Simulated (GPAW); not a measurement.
# Collinear magnetic orders of Li2CuO2 with GPAW

Wanted: the moments of Li2CuO2 and the energy of each order that was tried.

Method: PBE with U = 6 eV on Cu d; plane waves with GPAW's PAW setups, scalar-relativistic, in GPAW 26.7.0.

**What experiment says.**

“Oxygen Moment Formation and Canting in Li2CuO2” (2003, arxiv:cond-mat/0308209) reports for Li2CuO2, orthorhombic Immm, by single-crystal neutron diffraction (floating-zone single crystal, 2 K): moment (ordered moment per Cu site, collinear a-axis model with aspherical Cu …) 0.963 ± 0.014 μB [model-dependent refinement with high chi2 (11.1); Cu moment ranges 0.91-0.96 muB between …].

Report form: the programs' logs are mostly left out.

### Step 1. Starting point

Symmetry: Immm, No. 71, orthorhombic system. The conventional cell has a = 2.860 Å, b = 3.654 Å, c = 9.377 Å, α = 90.00°, β = 90.00°, γ = 90.00°. Nearest to Li lie 4 O at 1.94 to 1.97 Å. Nearest to Cu lie 4 O at 1.96 Å. Nearest to O lie 4 Li at 1.94 to 1.97 Å and 2 Cu at 1.96 Å. Farther neighbours and most contacts between anions are not listed.

### Step 2. Start 1: ferro +

Parallel moments need no larger cell; this start tests for a ferromagnetic state only. A Hubbard term is added for the open shell, at a value in common use.

order1.py

```python
import json
import numpy as np
from ase import Atoms
from ase.parallel import paropen, parprint
from gpaw import GPAW

atoms = Atoms(['Li', 'Li', 'Cu', 'O', 'O'],
    cell=[[-1.43011, 1.827235, 4.6887],
         [1.43011, -1.827235, 4.6887],
         [1.43011, 1.827235, -4.6887]],
    scaled_positions=[[0.7869, 0.2869, 0.5],
         [0.2131, 0.7131, 0.5],
         [0.5, 0.0, 0.5],
         [0.3577, 0.3577, 0.0],
         [0.6423, 0.6423, 0.0]],
    pbc=True,
    magmoms=[0.0, 0.0, 1.0, 0.0, 0.0])
atoms.calc = GPAW(mode={'name': 'pw', 'ecut': 700},
    xc='PBE',
    kpts={'size': (10, 10, 10), 'gamma': True},
    occupations={'name': 'fermi-dirac', 'width': 0.05},
    convergence={'density': 1e-05, 'energy': 1e-05},
    maxiter=200,
    setups={'Cu': ':d,6.0'},
    symmetry={'tolerance': 1e-4},
    txt='order1.txt')
e = atoms.get_potential_energy(force_consistent=True)
res = {'free_energy': e, 'energy_sigma0': atoms.get_potential_energy(), 'fermi_energy': atoms.calc.get_fermi_level()}
res['moments'] = atoms.get_magnetic_moments().tolist()
res['total'] = atoms.get_magnetic_moment()
parprint('site moments (muB):', np.round(res['moments'], 3))
parprint(f"total moment: {res['total']:.3f} muB")
parprint(f'free energy: {e:.6f} eV')
atoms.calc.write('order1.gpw')
with paropen('results.json', 'w') as f:
    json.dump(res, f)
```

The run is started by

```
> OMP_NUM_THREADS=1 mpirun -n 4 gpaw python order1.py > order1.log
```

The job ended after 96 s (4 MPI ranks of Arm Neoverse V1, shared host; peak memory 1.2 GiB).

The program warns that the cell vectors are strongly skewed. A reduced cell would be the safer input.

Spin moment in the augmentation sphere by atom:

```tsv
atom	spin moment in the augmentation sphere (μB)
Li1	0.006
Li2	0.006
Cu3	0.712
O4	0.097
O5	0.097
```

Read from the output:

```yaml
magnetization: 1.0000 μB
final_state: ferromagnetic
```

After 13 cycles the largest moment stands at 0.712 μB.

### Step 3. Order 2, typed as antiferro q=(1/2,1/2,1/2) +-

Reversing part of the moments tests the sign of the couplings between them.

The cell is doubled to 10 atoms to hold this order. Its mesh is chosen so that both cells sample the same points.

order2.py

```python
import json
import numpy as np
from ase import Atoms
from ase.parallel import paropen, parprint
from gpaw import GPAW

atoms = Atoms(['Li', 'Li', 'Li', 'Li', 'Cu', 'Cu', 'O', 'O', 'O', 'O'],
    cell=[[-2.86022, 3.65447, 9.3774],
         [0.0, 0.0, 9.3774],
         [0.0, 3.65447, 0.0]],
    scaled_positions=[[0.0, 0.2869, 0.5],
         [0.5, 0.2869, 0.5],
         [0.5, 0.7131, 0.5],
         [0.0, 0.7131, 0.5],
         [0.0, 0.0, 0.5],
         [0.5, 0.0, 0.5],
         [0.0, 0.3577, 0.0],
         [0.5, 0.3577, 0.0],
         [0.0, 0.6423, 0.0],
         [0.5, 0.6423, 0.0]],
    pbc=True,
    magmoms=[0.0, 0.0, 0.0, 0.0, 1.0, -1.0, 0.0, 0.0, 0.0, 0.0])
atoms.calc = GPAW(mode={'name': 'pw', 'ecut': 700},
    xc='PBE',
    kpts={'size': (5, 10, 10), 'gamma': True},
    occupations={'name': 'fermi-dirac', 'width': 0.05},
    convergence={'density': 1e-05, 'energy': 1e-05},
    maxiter=200,
    setups={'Cu': ':d,6.0'},
    symmetry={'tolerance': 1e-4},
    txt='order2.txt')
e = atoms.get_potential_energy(force_consistent=True)
res = {'free_energy': e, 'energy_sigma0': atoms.get_potential_energy(), 'fermi_energy': atoms.calc.get_fermi_level()}
res['moments'] = atoms.get_magnetic_moments().tolist()
res['total'] = atoms.get_magnetic_moment()
parprint('site moments (muB):', np.round(res['moments'], 3))
parprint(f"total moment: {res['total']:.3f} muB")
parprint(f'free energy: {e:.6f} eV')
atoms.calc.write('order2.gpw')
with paropen('results.json', 'w') as f:
    json.dump(res, f)
```

The run is started by

```
> OMP_NUM_THREADS=1 mpirun -n 4 gpaw python order2.py > order2.log
```

The job ended after 14 min (4 MPI ranks; peak memory 3 GiB; 55 min of CPU time).

Spin moment in the augmentation sphere by atom:

```tsv
atom	spin moment in the augmentation sphere (μB)
Li1	0.007
Li2	-0.007
Li3	-0.007
Li4	0.007
Cu5	0.710
Cu6	-0.710
O7	-0.093
O8	0.093
O9	-0.093
O10	0.093
```

Numbers from this step:

| Property | Result |
| --- | --- |
| magnetization | 0 μB |
| final state | antiferromagnetic |

It lies 2.12 meV a seeded atom under the first start, and its largest moment is 0.710 μB against 0.712 μB.

### Step 4. Run 3 (antiferro q=(0,1/2,0) +-)

Another pattern of signs weighs the neighbour shells otherwise.

The cell is doubled to 10 atoms to hold this order. Its mesh is chosen so that both cells sample the same points.

order3.py

```python
import json
import numpy as np
from ase import Atoms
from ase.parallel import paropen, parprint
from gpaw import GPAW

atoms = Atoms(['Li', 'Li', 'Li', 'Li', 'Cu', 'Cu', 'O', 'O', 'O', 'O'],
    cell=[[-1.43011, 1.827235, 4.6887],
         [2.86022, -3.65447, 9.3774],
         [1.43011, 1.827235, -4.6887]],
    scaled_positions=[[0.7869, 0.14345, 0.5],
         [0.7869, 0.64345, 0.5],
         [0.2131, 0.35655, 0.5],
         [0.2131, 0.85655, 0.5],
         [0.5, 0.0, 0.5],
         [0.5, 0.5, 0.5],
         [0.3577, 0.17885, 0.0],
         [0.3577, 0.67885, 0.0],
         [0.6423, 0.32115, 0.0],
         [0.6423, 0.82115, 0.0]],
    pbc=True,
    magmoms=[0.0, 0.0, 0.0, 0.0, 1.0, -1.0, 0.0, 0.0, 0.0, 0.0])
atoms.calc = GPAW(mode={'name': 'pw', 'ecut': 700},
    xc='PBE',
    kpts={'size': (10, 5, 10), 'gamma': True},
    occupations={'name': 'fermi-dirac', 'width': 0.05},
    convergence={'density': 1e-05, 'energy': 1e-05},
    maxiter=200,
    setups={'Cu': ':d,6.0'},
    symmetry={'tolerance': 1e-4},
    txt='order3.txt')
e = atoms.get_potential_energy(force_consistent=True)
res = {'free_energy': e, 'energy_sigma0': atoms.get_potential_energy(), 'fermi_energy': atoms.calc.get_fermi_level()}
res['moments'] = atoms.get_magnetic_moments().tolist()
res['total'] = atoms.get_magnetic_moment()
parprint('site moments (muB):', np.round(res['moments'], 3))
parprint(f"total moment: {res['total']:.3f} muB")
parprint(f'free energy: {e:.6f} eV')
atoms.calc.write('order3.gpw')
with paropen('results.json', 'w') as f:
    json.dump(res, f)
```

The run is started by

```
> OMP_NUM_THREADS=1 mpirun -n 4 gpaw python order3.py > order3.log
```

The job ended after 8.7 min (4 MPI ranks; peak memory 2.7 GiB).

Spin moment in the augmentation sphere by atom:

```tsv
atom	spin moment in the augmentation sphere (μB)
Li1	-0.007
Li2	0.007
Li3	0.007
Li4	-0.007
Cu5	0.717
Cu6	-0.717
O7	-0.002
O8	0.002
O9	0.002
O10	-0.002
```

This step gave:

| Quantity | Value |
| --- | --- |
| magnetization | 0 μB |
| final state | antiferromagnetic |

It lies 5.37 meV a seeded atom over the first start, and its largest moment is 0.717 μB against 0.712 μB.

### Step 5. Order 4, typed as antiferro q=(0,1/2,1/2) +-

An opposed order shows whether the pairs that it reverses prefer unlike signs.

The cell is doubled to 10 atoms to hold this order. Its mesh is chosen so that both cells sample the same points.

order4.py is the script of step 4 with these lines changed:

```diff
@@ -9,9 +9,9 @@
          [2.86022, -3.65447, 9.3774],
-         [1.43011, 1.827235, -4.6887]],
-    scaled_positions=[[0.7869, 0.14345, 0.5],
-         [0.7869, 0.64345, 0.5],
-         [0.2131, 0.35655, 0.5],
-         [0.2131, 0.85655, 0.5],
-         [0.5, 0.0, 0.5],
-         [0.5, 0.5, 0.5],
+         [2.86022, 0.0, 0.0]],
+    scaled_positions=[[0.7869, 0.89345, 0.5],
+         [0.7869, 0.39345, 0.5],
+         [0.2131, 0.10655, 0.5],
+         [0.2131, 0.60655, 0.5],
+         [0.5, 0.75, 0.5],
+         [0.5, 0.25, 0.5],
          [0.3577, 0.17885, 0.0],
@@ -30,3 +30,3 @@
     symmetry={'tolerance': 1e-4},
-    txt='order3.txt')
+    txt='order4.txt')
 e = atoms.get_potential_energy(force_consistent=True)
@@ -38,3 +38,3 @@
 parprint(f'free energy: {e:.6f} eV')
-atoms.calc.write('order3.gpw')
+atoms.calc.write('order4.gpw')
 with paropen('results.json', 'w') as f:
```

The run is started by

```
> OMP_NUM_THREADS=1 mpirun -n 4 gpaw python order4.py > order4.log
```

Run time: 6.7 min. Hardware: 4 MPI ranks; peak memory 2.5 GiB.

Numbers from this step:

| Quantity | Value |
| --- | --- |
| magnetization | 0 μB |
| final state | antiferromagnetic |
| largest moment | 0.7115 μB |

It lies 1.22 meV a seeded atom under the first start, and its largest moment is 0.712 μB against 0.712 μB.

### Step 6. Order 5, typed as no spin polarisation

A run without seeds gives the energy of the state without moments.

nospin.py

```python
import json
import numpy as np
from ase import Atoms
from ase.parallel import paropen, parprint
from gpaw import GPAW

atoms = Atoms(['Li', 'Li', 'Cu', 'O', 'O'],
    cell=[[-1.43011, 1.827235, 4.6887],
         [1.43011, -1.827235, 4.6887],
         [1.43011, 1.827235, -4.6887]],
    scaled_positions=[[0.7869, 0.2869, 0.5],
         [0.2131, 0.7131, 0.5],
         [0.5, 0.0, 0.5],
         [0.3577, 0.3577, 0.0],
         [0.6423, 0.6423, 0.0]],
    pbc=True)
atoms.calc = GPAW(mode={'name': 'pw', 'ecut': 700},
    xc='PBE',
    kpts={'size': (10, 10, 10), 'gamma': True},
    occupations={'name': 'fermi-dirac', 'width': 0.05},
    convergence={'density': 1e-05, 'energy': 1e-05},
    maxiter=200,
    setups={'Cu': ':d,6.0'},
    symmetry={'tolerance': 1e-4},
    txt='nospin.txt')
e = atoms.get_potential_energy(force_consistent=True)
res = {'free_energy': e, 'energy_sigma0': atoms.get_potential_energy(), 'fermi_energy': atoms.calc.get_fermi_level()}
parprint(f'free energy: {e:.6f} eV')
atoms.calc.write('nospin.gpw')
with paropen('results.json', 'w') as f:
    json.dump(res, f)
```

The run is started by

```
> OMP_NUM_THREADS=1 mpirun -n 4 gpaw python nospin.py > nospin.log
```

The job ended after 43 s (4 MPI ranks; peak memory 1 GiB).

This step gave:

- final state: non-magnetic (no spin polarisation)

It lies 755 meV a seeded atom over the first start.

### Step 7. Energies of the orders

These are free energies at a smearing of 0.05 eV, so its entropy term is in the differences. They are divided by the number of seeded atoms, so that cells of unlike size compare. Wavevectors q in the names are fractions of the reciprocal vectors of the first run's cell.

Orders:

```tsv
start	final state	typed order kept	energy over the lowest (meV a seeded atom)	largest site moment (μB)	net moment (μB a primitive cell)	mesh matched	CPU time (s)
ferro +	ferromagnetic	yes	2.123	0.7123	1	yes	384.9
antiferro q=(1/2,1/2,1/2) +-	antiferromagnetic	yes	0	0.7099	0	yes	3280
antiferro q=(0,1/2,0) +-	antiferromagnetic	yes	7.494	0.7175	0	yes	2099
antiferro q=(0,1/2,1/2) +-	antiferromagnetic	yes	0.9058	0.7115	0	yes	1609
no spin polarisation	non-magnetic	-	756.7	0	0	yes	171.5
```

### Step 8. Results

```yaml
lowest_state_found: antiferromagnetic (typed antiferro q=(1/2,1/2,1/2) +-)
largest_site_moment: 0.710 μB
next_state: antiferromagnetic, 0.906 meV a seeded atom higher
run_without_spin_seeds_over_the_lowest: 757 meV a seeded atom
```

The lowest state found is antiferromagnetic, reached from the start antiferro q=(1/2,1/2,1/2) +-, with moments up to 0.710 μB. The two lowest states lie so close that the mesh, the functional or spin–orbit coupling could swap them. Under a U a spinless open shell is left with part-filled orbitals, which the U penalises, so its energy is no clean measure of what the moments gain. This is the lowest of 5 finished starts, no proof of the ground state. Computed site moments are spin alone, inside the augmentation sphere; measured ones also hold the orbital part and what lies outside the sphere, and fluctuations can lower them. Under a U a part-filled d shell can order its orbitals; no such lower state was searched for, and the cell's symmetry can forbid it.

Comparison with the measured values:

| quantity | measured | PBE with U = 6 eV on Cu d |
| --- | --- | --- |
| moment (Cu) (μB) | 0.963 | 0.71 (-26.3 %) |

Measured values from arxiv:cond-mat/0308209 (2003).

Verdict: The moment is off by -26.3 %. No cell relaxation is part of this session.

[Logs and program files are shortened in this print: banners, set-up blocks, solver, clock and traceback lines can be left out without a mark of their own.]

[Logs are printed without paths, hosts, clocks, repeated set-up lines and the standing remarks that a program may print on its own settings, such as how far it seeks lower states.]

[Hosts, paths, dates, database ids (printed as entryN), source tags and the programs' standing remarks are cut or masked in the printed files.]

[Where a cell is said to come from a database of computed structures, the database is the Materials Project.]
